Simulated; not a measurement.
# N_O in YScO3 (Pnma), charge 0, part 2 of 3

Aim: the structure, spin and electronic states of N_O in YScO3 (Pnma) with charge 0. The model is a cell of 40 host atoms with 1 O taken out and 1 N put in.

Plane-wave PAW DFT, PBEsol; relaxation and single points of a defect supercell.

So far: The starting structure; Relaxing the atoms, PBEsol.

### Step 3. Levels and charges at this geometry

Level of this step: plane-wave PAW DFT, PBEsol; single point of a neutral defect supercell on the structure relaxed with PBEsol; PAW set soft_1.

This run also reports how far each state near the gap is spread, and the spin density at the nuclei.

q0_M1.point/input.yaml

```yaml
crystal:
  checkpoint: "../q0_M1.relax.run"
  host: checkpoint
basis:
  ecutwfc: 420
  xc_grid: 2
hamiltonian:
  xc: pbesol
  pseudopotentials: { kind: paw, paw: { folder: soft_1 }, xc_functional: pbe }
kpoints:
  mp_grid: { grid: [1, 1, 1], shift: [0.25, 0.25, 0.25] }
magnetization:
  spin_polarized: true
  initial_magnetization: 1
  spin_locking: { lock_magnetization: hard }
scf:
  occupations: { method: fixed }
  max_iter: 100
output:
  forces: true
  eigenvalues: true
  charged_corrections:
    epsilon: [4.84, 4.59, 4.85]
    static_epsilon: [22.17, 34.23, 25.6]
    defect_position: [0.468641, 0.161615, 0.781359]
  eigenstates: { localisation: true }
  populations: true
  efg: {}
  band_densities: [{ bands: [v1, v1] }, { bands: [c1, c1] }]
  write_density: true
  write_potential: true
  volumetric_format: npy
checkpoint:
  read: "../q0_M1.relax.run"
  write: "../q0_M1.point.run"
  compress: false
  write_wavefunctions: false
  write_every: 100000
```

The run is started by

```bash
> dft run input.yaml --threads 4 --pin off --max-ram 15073MiB --backend cpu --events-out ev --progress --plain --runs-dir out
```

Numbers of over 12 decimals in the logs are rounded to 6 here.

The program printed:

```text
[...]
crystal.checkpoint: the structure is that of <dir>, a `relax` run, at its step 7: its result, under pbesol at a charge of 0 e; 40 atoms read, 0 with a starting moment; crystal.structure_sha256 for this input is
Y: output.efg is read without spin–orbit coupling, which moves field gradients at and beside such atoms by some per cent and up to a factor of two; PAW files take it under magnetization.noncollinear and magnetization.spin_orbit
[...]
Crystal: 40 atoms, lattice volume = 482.210 Å³
Basis set: ecut = 420 eV, 9391 PW (Γ), exchange–correlation on 128×108×144 points (8 copies of the dense FFT grid, shifted against one another)
Bands: 200, of which v1, the nominal top of the filled ones, is band 160 counted from 1 (159 counted from 0)
Symmetry: 1 space group operations
[...]
k-points: 1
[...]
Stability of the state it starts from, as read at its close in the collinear treatment: not read negative (Ritz values of 1 − χ₀K, real part plus size of imaginary part, from 1.0 to 1.2, by its mixing steps under no symmetry); [...]
Starting moments: Σ|m| = 1 μB on 40 of 40 sites; this step starts from the density that it was given
[...]
SCF iter   1: F=—  HF=-60610.201366 eV  |F-HF|=—  |Δ(HF+E_count)|=         —  Δρ=4.86e-7 (↑4.14e-7 ↓4.86e-7)  dr2=2.47e-9  dr2_m=2.67e-10  M=1.000 μB ∫|m|=1.104 μB  β_m=0.30  ethr=2.42e-12  ⟨swp⟩=3.5  Hψ=987  notcnv=0
[...]
SCF iter   2: F=-60610.201366 eV  HF=-60610.201366 eV  |F-HF|=3.27e-10  |Δ(HF+E_count)|=  8.00e-11  Δρ=3.31e-7 (↑2.56e-7 ↓3.31e-7)  dr2=9.05e-10  dr2_m=1.65e-10  M=1.000 μB ∫|m|=1.104 μB  ethr=1.00e-12  ⟨swp⟩=6.0  Hψ=1573  notcnv=0
SCF 1 converged in 2 iterations: F = -60610.201366 eV  dr2 = 9.05e-10
[...]
SCF converged after 2 iterations
[...]
Magnetization: 1.0000 μB (160.0000 up, 159.0000 down)
Absolute magnetization: 1.1071 μB (∫|ρ↑−ρ↓|, with the PAW one-centre terms)
[...]
Per-site moments (μB) at R_I (Å): [(-0.00010617, 0.908783), (-6.51246673998269e-5, 0.909049), (-0.000717564, 0.913428), [... 37 left out ...]
Free energy (F): -60610.201366 eV
[...]
Internal energy: -60610.201366 eV  (E = F + TS)
E sigma→0 (E₀):  -60610.201366 eV
Fermi energy:    9.947030 (↑ 9.706463, ↓ 9.947030) eV
[...]
--- Forces (eV/Å), atoms counted from 1 ---
  atom   1  Y      0.00756057    -0.00207129     0.00944274
  atom   2  Y      0.00310174     0.00607798     0.01113608
  [... 1 atom left out ...]
  atom   4  Y      0.00007979     0.00383411     0.00965574
  [... 3 atoms left out ...]
  atom   8  Y     -0.00245650    -0.00002181     0.00187378
  atom   9  Sc    -0.00764238    -0.00155418     0.01018593
  [... 6 atoms left out ...]
  atom  16  Sc    -0.00360567     0.00765581     0.01023081
  atom  17  N      0.00473221    -0.00037307     0.00363642
  [... 1 atom left out ...]
  atom  19  O      0.00206767    -0.00385425    -0.01209114
  [... 1 atom left out ...]
  atom  21  O      0.00586500     0.00145455    -0.00896837
  [... 2 atoms left out ...]
  atom  24  O     -0.00407997    -0.00738793    -0.00345038
  atom  25  O     -0.00524607     0.00471641    -0.00293496
  [... 7 atoms left out ...]
  atom  33  O      0.00378286    -0.00424391    -0.00712569
  [... 7 atoms left out ...]
  max |Σ_I F_I| component: 1.53e-5 eV/Å
--- PAW observables at the nuclei: V_zz in 10²¹ V/m², potentials from the cell's mean, atoms counted from 1 ---
  [... 6 lines on atoms farther from the defect left out ...]
  atom   4  Y  V_zz =    -9.205145   η = 0.5554   by run symmetry: allowed
            electrostatic potential = -5717.388066 V   contact ρ = 458743.309130 e/Å³   contact ρ_s (e/Å³): all electrons +0.205915, valence +0.212682
  [... 6 lines on atoms farther from the defect left out ...]
  atom   8  Y  V_zz =    -9.497301   η = 0.9095   by run symmetry: allowed
[...]
atom   9  Sc V_zz =    +1.229907   η = 0.7838   by run symmetry: allowed
[...]
atom  16  Sc V_zz =    +1.094296   η = 0.7963   by run symmetry: allowed
[...]
atom  17  N  V_zz =   +11.635366   η = 0.0928   by run symmetry: allowed
[...]
atom  19  O  V_zz =    +2.476944   η = 0.1551   by run symmetry: allowed
[...]
atom  21  O  V_zz =    +2.496761   η = 0.2062   by run symmetry: allowed
[...]
atom  24  O  V_zz =    +2.633096   η = 0.6982   by run symmetry: allowed
[...]
atom  25  O  V_zz =    +2.590275   η = 0.6668   by run symmetry: allowed
[...]
atom  33  O  V_zz =    +2.243150   η = 0.2136   by run symmetry: allowed
[...]
--- Band table (eV) ---
[...]
--- Löwdin populations: 40 sites ---
  site symbol       q [e]    m [muB]
     0      Y      9.9280    -0.0006
     1      Y      9.9271    -0.0003
  [... 1 atom left out ...]
     3      Y      9.9571     0.0107
  [... 3 atoms left out ...]
     7      Y      9.9788     0.0032
     8     Sc      9.9744    -0.0038
  [... 6 atoms left out ...]
    15     Sc      9.9676    -0.0035
    16      N      5.5764     0.7770
  [... 1 atom left out ...]
    18      O      6.6670     0.0031
  [... 1 atom left out ...]
    20      O      6.6675     0.0039
  [... 2 atoms left out ...]
    23      O      6.6651     0.0285
    24      O      6.6648     0.0225
  [... 7 atoms left out ...]
    32      O      6.6675     0.0369
  [... 7 atoms left out ...]
  spilling = 0.003333 (of n_electrons = 319.000000)
--- Band densities, each state counted as filled ---
  window                                       electrons  max residual (eV)  cut levels
  bands: [v1, v1]                    1.000000 + 1.000000             1.3e-5           0
  bands: [c1, c1]                    1.000000 + 1.000000             2.5e-5           0
```

Elapsed: 13 s, on 4 threads of Arm Neoverse V2, shared host; peak memory 1.3 GiB.

From eigenstates.tsv, first k-point; energies on the run's zero. The participation number counts the atoms that a state is spread over, of 40; bands count from 0.

| spin | band | energy (eV) | occupation | participation | largest share on | share |
| --- | --- | --- | --- | --- | --- | --- |
| down | 153 | 9.121 | 1.00 | 19.8 | O26 | 0.08 |
| down | 154 | 9.143 | 1.00 | 15.3 | O30 | 0.13 |
| down | 155 | 9.237 | 1.00 | 22.6 | O18 | 0.09 |
| down | 156 | 9.258 | 1.00 | 22.4 | O26 | 0.07 |
| down | 157 | 9.824 | 1.00 | 2.9 | N17 | 0.57 |
| down | 158 | 9.947 | 1.00 | 4.1 | N17 | 0.48 |
| down | 159 | 10.662 | 0.00 | 2.4 | N17 | 0.64 |
| down | 160 | 14.077 | 0.00 | 15.3 | Sc15 | 0.12 |
| down | 161 | 14.145 | 0.00 | 18.3 | Sc11 | 0.11 |
| down | 162 | 14.210 | 0.00 | 20.2 | Sc14 | 0.11 |
| down | 163 | 14.247 | 0.00 | 17.6 | Sc15 | 0.12 |
| up | 154 | 9.122 | 1.00 | 19.1 | O28 | 0.12 |
| up | 155 | 9.160 | 1.00 | 19.5 | O30 | 0.11 |
| up | 156 | 9.203 | 1.00 | 20.2 | N17 | 0.10 |
| up | 157 | 9.419 | 1.00 | 9.0 | N17 | 0.30 |
| up | 158 | 9.526 | 1.00 | 3.7 | N17 | 0.50 |
| up | 159 | 9.707 | 1.00 | 6.6 | N17 | 0.36 |
| up | 160 | 14.075 | 0.00 | 15.3 | Sc15 | 0.12 |
| up | 161 | 14.140 | 0.00 | 18.4 | Sc11 | 0.11 |
| up | 162 | 14.207 | 0.00 | 20.3 | Sc14 | 0.11 |
| up | 163 | 14.239 | 0.00 | 18.9 | Sc15 | 0.11 |
| up | 164 | 14.268 | 0.00 | 19.0 | Sc13 | 0.11 |

Under PBEsol at one point at (¼, ¼, ¼), the highest filled state is spin down, spread over 4 of 40 atoms, and the lowest empty one, 0.71 eV above it, is spin down, spread over 2 of 40 atoms.

Löwdin populations of the atoms near the centre, and their excess over far atoms of the same element, which can also hold differences between inequivalent host sites (the log counts sites from 0):

| atom | distance from the centre (Å) | electrons | excess |
| --- | --- | --- | --- |
| N17 | 0.05 | 5.576 | - |
| Sc16 | 2.16 | 9.968 | 0.035 |
| Sc9 | 2.16 | 9.974 | 0.042 |
| Y8 | 2.28 | 9.979 | 0.049 |
| Y4 | 2.31 | 9.957 | 0.028 |
| O24 | 2.89 | 6.665 | -0.002 |
| O25 | 2.90 | 6.665 | -0.002 |
| O21 | 2.91 | 6.667 | 0.000 |

The largest moments in the atoms' spheres: N17 0.60, O33 0.03, O31 0.03, O24 0.03, O30 0.02, O25 0.02 μB.

Isotropic hyperfine couplings from the contact spin densities (Fermi contact term with core polarisation, no dipolar part), the largest:

| atom | isotope | distance from the centre (Å) | contact spin density (e/Å³) | A (MHz) |
| --- | --- | --- | --- | --- |
| Sc14 | 45Sc | 3.76 | 0.0748 | 12.0 |
| Sc11 | 45Sc | 3.76 | 0.0742 | 12.0 |
| N17 | 14N | 0.05 | 0.189 | 9.0 |
| Y4 | 89Y | 2.31 | 0.206 | -6.7 |
| O33 | 17O | 3.02 | 0.0624 | -5.6 |
| O31 | 17O | 3.03 | 0.0623 | -5.6 |
| Sc16 | 45Sc | 2.16 | -0.0313 | -5.0 |
| O29 | 17O | 3.12 | 0.0282 | -2.5 |
| O24 | 17O | 2.89 | 0.0262 | -2.4 |
| O30 | 17O | 3.09 | 0.0260 | -2.3 |

Spin density in the bc plane at fractional x = 0.469, through the centre, with atoms of Y and Sc and N and O within 0.45 Å of it.

Values in e/Å³, 13 rows by 16 columns, each cell a mean:
```
0.00 0.00 0.00 0.00 0.00 0.00 0.00 0.00 0.00 0.00 0.00 0.00 0.00 0.00 0.00 0.00
0.00 0.02 0.07 0.03 0.00 0.00 0.00 0.00 0.00 0.00 0.00 0.00 0.00 0.00 0.00 0.00
0.00 0.05 0.24 0.14 0.01 0.00 0.00 0.00 0.00 0.00 0.00 0.00 0.00 0.00 0.00 0.00
0.00 0.03 0.17 0.13 0.01 0.00 0.00 0.00 0.00 0.00 0.00 0.00 0.00 0.00 0.00 0.00
0.00 0.00 0.01 0.01 0.00 0.00 0.00 0.00 0.00 0.00 0.00 0.00 0.00 0.00 0.00 0.00
0.00 0.00 0.00 0.00 0.00 0.00 0.00 0.00 0.00 0.00 0.00 0.00 0.00 0.00 0.00 0.00
0.00 0.00 0.00 0.03 0.02 0.00 0.00 0.00 0.00 0.00 0.00 0.00 0.00 0.00 0.00 0.00
0.00 0.00 0.00 0.02 0.02 0.00 0.00 0.00 0.00 0.00 0.00 0.00 0.00 0.00 0.00 0.00
0.00 0.00 0.00 0.00 0.00 0.00 0.00 0.00 0.00 0.00 0.00 0.00 0.00 0.00 0.00 0.00
0.00 0.00 0.00 0.00 0.00 0.00 0.00 0.00 0.00 0.00 0.00 0.00 0.00 0.00 0.00 0.00
0.00 0.00 0.00 0.00 0.00 0.00 0.00 0.00 0.00 0.00 0.00 0.00 0.00 0.00 0.00 0.00
0.00 0.00 0.00 0.00 0.00 0.00 0.00 0.00 0.00 0.00 0.00 0.00 0.00 0.00 0.00 0.00
0.00 0.00 0.00 0.00 0.00 0.00 0.00 0.00 0.00 0.00 0.00 0.00 0.00 0.00 0.00 0.00
```
Columns run along b (7.8 Å), rows up along c (9.7 Å). Atoms in or near the plane, at fractional coordinates: Y at (0.10, 0.33), Sc at (0.50, 0.00), Sc at (0.00, 0.00), N at (0.17, 0.79), O at (0.78, 0.03), O at (0.23, 0.47), O at (0.84, 0.22).

Valence density in the bc plane at fractional x = 0.469, through the centre, with atoms of Y and Sc and N and O within 0.45 Å of it. It is the smooth field of the valence electrons, not physical close to the nuclei.

Ten even steps from '_' (0.1 e/Å³) to '@' (7.4 e/Å³), each cell a mean:
```
====..______________::++==..____::--::____::
__..__________________....________....______
____________________________________________
__..::::..__________________________________
__..--====..________________________________
____::--==::__________________________....__
______..::..__________________________......
____________________________________________
________________________________....________
______________________________..::--..______
________..______________________::--::______
______::++==..____________________....______
______::##@@==..____________________________
______..--**==..____________________________
......____....________....__________________
::----::______________::--::..______________
::====--..____________::----::____..::..____
__::----..______________::::..____::==--..__
____......__________________________::::..__
____________________________________________
____________________________________________
..________________..::..________________..--
##--______________--####--____......____--##
@@**..____________::##@@**..__..----..__::##
```
Columns run along b (7.8 Å), rows up along c (9.7 Å). Atoms in or near the plane, at fractional coordinates: Y at (0.10, 0.33), Sc at (0.50, 0.00), Sc at (0.00, 0.00), N at (0.17, 0.79), O at (0.78, 0.03), O at (0.23, 0.47), O at (0.84, 0.22).

Electrostatic potential energy in the bc plane at fractional x = 0.469, through the centre, with atoms of Y and Sc and N and O within 0.45 Å of it. With pseudopotentials it is smooth inside the atoms' cores, unlike the true potential.

Ten even steps from '0' (-39 eV) to '9' (14 eV), each cell a mean:
```
1258999997411488535874
6678999999865689978998
9888999999998899999999
9854799999999999988889
9830169988899999986668
8851048877789999985335
7886569986678999987434
7899999987778999998755
8999999999888999789988
9999999999999998436999
9999899999999999645899
9995347999999999987999
9995103899999999999999
7788423799878899999998
4347877998644689999987
1002699998510258999986
2000389998620027865787
6200379999852136863378
8643579999987567886579
9888889999998888999889
8999999987789999999877
4789999974347899999743
0379999962003798788620
0058999974000587347740
```
Columns run along b (7.8 Å; values clipped at the 3rd and 97th percentile), rows up along c (9.7 Å). Atoms in or near the plane, at fractional coordinates: Y at (0.10, 0.33), Sc at (0.50, 0.00), Sc at (0.00, 0.00), N at (0.17, 0.79), O at (0.78, 0.03), O at (0.23, 0.47), O at (0.84, 0.22).

(Part 2 of 3 ends here.)

[Logs are printed without paths, hosts, clocks, repeated set-up lines and the standing remarks that a program may print on its own settings, such as how far it seeks lower states.]

[Hosts, paths, dates, database ids (printed as entryN), source tags and the programs' standing remarks are cut or masked in the printed files.]

[A defect's name tells the site on which it was built; relaxed atoms can leave that site.]

[For some hosts the program warned that the k-mesh of the response run may be too coarse for force constants and the static dielectric constant; such warnings are not shown here.]
